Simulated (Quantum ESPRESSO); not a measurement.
# Magnetic state of CrSe2 from several starts

Wanted: the moments of CrSe2 and the energy of each order that was tried.

Main program and level: Quantum ESPRESSO 7.5; PBEsol; plane waves with GBRV 1.5 PBEsol potentials, no spin-orbit coupling.

This is a report of a sequence of runs, with most program output left out.

## 1. The starting structure

It takes space group P-3m1 (No. 164, trigonal). Conventional cell: a = 3.528 Å, b = 3.528 Å, c = 5.773 Å, α = 90.00°, β = 90.00°, γ = 120.00°. Cr has 6 Se at 2.49 Å nearest. Nearest to Se lie 3 Cr at 2.49 Å. Farther neighbours and most contacts between anions are not listed.

The cell comes from Materials Project 2023-11-01, a database of computed structures, and need not be the stable phase.

## 2. Start 1: ferro +

The signs are those of the starting moments on the seeded atoms, the atoms that are given a moment.

Input file pw.in:

```
&CONTROL
  calculation = 'scf'
  prefix = 'pwscf'
  outdir = './tmp'
  pseudo_dir = './pseudo'
  disk_io = 'nowf'
/
&SYSTEM
  ibrav = 0
  celldm(1) = 8
  nat = 3
  ntyp = 2
  ecutwfc = 40
  ecutrho = 280
  nbnd = 22
  occupations = 'smearing'
  smearing = 'fd'
  degauss = 0.00367493
  nspin = 2
  starting_magnetization(1) = 0.2143
  starting_magnetization(2) = 0
/
&ELECTRONS
  conv_thr = 6d-09
  electron_maxstep = 150
  mixing_beta = 0.3
/
ATOMIC_SPECIES
Cr     51.9961 cr_pbesol_v1.5.uspp.F.UPF
Se     78.9710 se_pbesol_v1.uspp.F.UPF
CELL_PARAMETERS alat
   0.8333847648077    0.0000000000000    0.0000000000000
  -0.4166923824039    0.7217323774408    0.0000000000000
   0.0000000000000    0.0000000000000    1.3636799600999
ATOMIC_POSITIONS crystal
Cr      0.0000000000    0.0000000000    0.0000000000
Se      0.6666666700    0.3333333300    0.7528510100
Se      0.3333333300    0.6666666700    0.2471489900
K_POINTS automatic
6 6 6 0 0 0
```

Started as:

```sh
$ OMP_NUM_THREADS=1 mpirun -n 4 pw.x -nk 4 -in pw.in > pw.out
```

The job ended after 17 s (4 MPI ranks of Intel Xeon Platinum 8488C (Sapphire Rapids), shared host; peak memory 0.43 GiB).

Spin moment in the atom's sphere by atom:

```tsv
atom	spin moment in the atom's sphere (μB)
Cr1	2.43
Se2	-0.17
Se3	-0.17
```

Read from the output:

```
smearing term TS       : 0.01546 eV
magnetization          : 2.231 μB
absolute magnetization : 3.148 μB
final state            : ferromagnetic
```

## 3. Run 2 (antiferro q=(0,1/2,1/2) +−)

The cell is doubled to 6 atoms to hold this order. The wavevector q is in fractions of the reciprocal vectors of the crystal's primitive cell, as the cells of these inputs are built from it; moments change sign between cells as cos(2π q·R).

Input file pw.in:

```
&CONTROL
  calculation = 'scf'
  prefix = 'pwscf'
  outdir = './tmp'
  pseudo_dir = './pseudo'
  disk_io = 'nowf'
/
&SYSTEM
  ibrav = 0
  celldm(1) = 8
  nat = 6
  ntyp = 3
  ecutwfc = 40
  ecutrho = 280
  nbnd = 36
  occupations = 'smearing'
  smearing = 'fd'
  degauss = 0.00367493
  nspin = 2
  starting_magnetization(1) = 0.2143
  starting_magnetization(2) = -0.2143
  starting_magnetization(3) = 0
/
&ELECTRONS
  conv_thr = 1.2d-08
  electron_maxstep = 150
  mixing_beta = 0.3
/
ATOMIC_SPECIES
Cr1    51.9961 cr_pbesol_v1.5.uspp.F.UPF
Cr2    51.9961 cr_pbesol_v1.5.uspp.F.UPF
Se     78.9710 se_pbesol_v1.uspp.F.UPF
CELL_PARAMETERS alat
   0.8333847648077    0.0000000000000    0.0000000000000
  -0.8333847648077    1.4434647548815    0.0000000000000
  -0.4166923824039    0.7217323774408    1.3636799600999
ATOMIC_POSITIONS crystal
Cr1     0.0000000000    0.0000000000    0.0000000000
Cr2     0.0000000000    0.5000000000    0.0000000000
Se      0.6666666700    0.7902411600    0.7528510100
Se      0.6666666700    0.2902411600    0.7528510100
Se      0.3333333300    0.2097588400    0.2471489900
Se      0.3333333300    0.7097588400    0.2471489900
K_POINTS automatic
6 3 6 0 0 0
```

Run time: 71 s. Hardware: 4 MPI ranks; peak memory 0.75 GiB.

Spin moment in the atom's sphere by atom:

```tsv
atom	spin moment in the atom's sphere (μB)
Cr1	2.32
Cr2	-2.32
Se3	0.02
Se4	-0.02
Se5	0.02
Se6	-0.02
```

Numbers from this step:

- smearing term TS: 0.03563 eV
- magnetization: 0 μB
- absolute magnetization: 5.52 μB
- final state: antiferromagnetic

## 4. Start 3: antiferro q=(0,0,1/2) +−

The cell is doubled to 6 atoms to hold this order.

Input file pw.in:

```
&CONTROL
  calculation = 'scf'
  prefix = 'pwscf'
  outdir = './tmp'
  pseudo_dir = './pseudo'
  disk_io = 'nowf'
/
&SYSTEM
  ibrav = 0
  celldm(1) = 8
  nat = 6
  ntyp = 3
  ecutwfc = 40
  ecutrho = 280
  nbnd = 36
  occupations = 'smearing'
  smearing = 'fd'
  degauss = 0.00367493
  nspin = 2
  starting_magnetization(1) = 0.2143
  starting_magnetization(2) = -0.2143
  starting_magnetization(3) = 0
/
&ELECTRONS
  conv_thr = 1.2d-08
  electron_maxstep = 150
  mixing_beta = 0.3
/
ATOMIC_SPECIES
Cr1    51.9961 cr_pbesol_v1.5.uspp.F.UPF
Cr2    51.9961 cr_pbesol_v1.5.uspp.F.UPF
Se     78.9710 se_pbesol_v1.uspp.F.UPF
CELL_PARAMETERS alat
   0.8333847648077    0.0000000000000    0.0000000000000
  -0.4166923824039    0.7217323774408    0.0000000000000
   0.0000000000000    0.0000000000000    2.7273599201999
ATOMIC_POSITIONS crystal
Cr1     0.0000000000    0.0000000000    0.0000000000
Cr2     0.0000000000    0.0000000000    0.5000000000
Se      0.6666666700    0.3333333300    0.3764255050
Se      0.6666666700    0.3333333300    0.8764255050
Se      0.3333333300    0.6666666700    0.1235744950
Se      0.3333333300    0.6666666700    0.6235744950
K_POINTS automatic
6 6 3 0 0 0
```

The job ended after 48 s (4 MPI ranks; peak memory 0.63 GiB; 3.2 min of CPU time).

Spin moment in the atom's sphere by atom:

```tsv
atom	spin moment in the atom's sphere (μB)
Cr1	2.43
Cr2	-2.43
Se3	0.14
Se4	-0.14
Se5	-0.14
Se6	0.14
```

This step gave:

| Quantity | Value |
| --- | --- |
| smearing term TS | 0.05150 eV |
| magnetization | 0 μB |
| absolute magnetization | 6.174 μB |
| final state | antiferromagnetic |

## 5. Run 4 (no spin polarisation)

Input file pw.in:

```
&CONTROL
  calculation = 'scf'
  prefix = 'pwscf'
  outdir = './tmp'
  pseudo_dir = './pseudo'
  disk_io = 'nowf'
/
&SYSTEM
  ibrav = 0
  celldm(1) = 8
  nat = 3
  ntyp = 2
  ecutwfc = 40
  ecutrho = 280
  nbnd = 20
  occupations = 'smearing'
  smearing = 'fd'
  degauss = 0.00367493
/
&ELECTRONS
  conv_thr = 6d-09
  electron_maxstep = 150
  mixing_beta = 0.3
/
ATOMIC_SPECIES
Cr     51.9961 cr_pbesol_v1.5.uspp.F.UPF
Se     78.9710 se_pbesol_v1.uspp.F.UPF
CELL_PARAMETERS alat
   0.8333847648077    0.0000000000000    0.0000000000000
  -0.4166923824039    0.7217323774408    0.0000000000000
   0.0000000000000    0.0000000000000    1.3636799600999
ATOMIC_POSITIONS crystal
Cr      0.0000000000    0.0000000000    0.0000000000
Se      0.6666666700    0.3333333300    0.7528510100
Se      0.3333333300    0.6666666700    0.2471489900
K_POINTS automatic
6 6 6 0 0 0
```

Wall time 9.3 s (4 MPI ranks); peak memory 0.38 GiB.

Read from the output:

```
smearing term TS : 0.03278 eV
final state      : non-magnetic (no spin polarisation)
```

## 6. Ranking

An order is kept where moments of 0.15 μB or more survive with the typed signs; meshes match where a doubled cell samples the same k points as the first cell.

Orders:

```tsv
start	final state	typed order kept	energy over the lowest (meV a seeded atom)	largest site moment (μB)	net moment (μB a cell of the first run)	mesh matched	CPU time (s)
ferro +	ferromagnetic	yes	0	2.426	2.231	yes	68.02
antiferro q=(0,1/2,1/2) +-	antiferromagnetic	yes	68.77	2.318	0	yes	281.8
antiferro q=(0,0,1/2) +-	antiferromagnetic	yes	35.95	2.427	0	yes	192.2
no spin polarisation	non-magnetic	-	639.1	0	0	yes	35.9
```

## 7. A Heisenberg model

E = −Σ J e·e over ordered pairs of unit vectors, so each pair counts twice. As many shells are taken as there are differences of energy, so the couplings are solved for and no residual tests the model; further shells are folded in, and shells whose pairs keep their relative signs in all orders cancel and are not probed. Couplings from the energies:

```tsv
pair	distance (Å)	neighbours an atom	J (meV)
Cr-Cr	3.528	6	4.102
Cr-Cr	5.773	2	8.988
```

## 8. Results

```json
{
  "lowest state found": "ferromagnetic (from ferro +)",
  "largest site moment": "2.43 μB",
  "next state with moments": "antiferromagnetic, 36.0 meV a seeded atom higher",
  "state without moments": "639 meV a seeded atom higher",
  "J of the weightiest shell (Cr-Cr, 3.53 Å; E = −Σ J e·e, ordered pairs)": "4.10 meV"
}
```

What this shows: Forming the moments gains more than four times the spread of the orders, as local moments do. The largest moment changes by 4.5 % between the kept orders, as for well localised moments. Only these 4 starts were compared; other wavevectors, canted and longer-period orders were not.

[Logs and program files are shortened in this print: banners, set-up blocks, solver, clock and traceback lines can be left out without a mark of their own.]

[Logs are printed without paths, hosts, clocks, repeated set-up lines and the standing remarks that a program may print on its own settings, such as how far it seeks lower states.]

[Hosts, paths, dates, database ids (printed as entryN), source tags and the programs' standing remarks are cut or masked in the printed files.]

[Where a cell is said to come from a database of computed structures, the database is the Materials Project.]
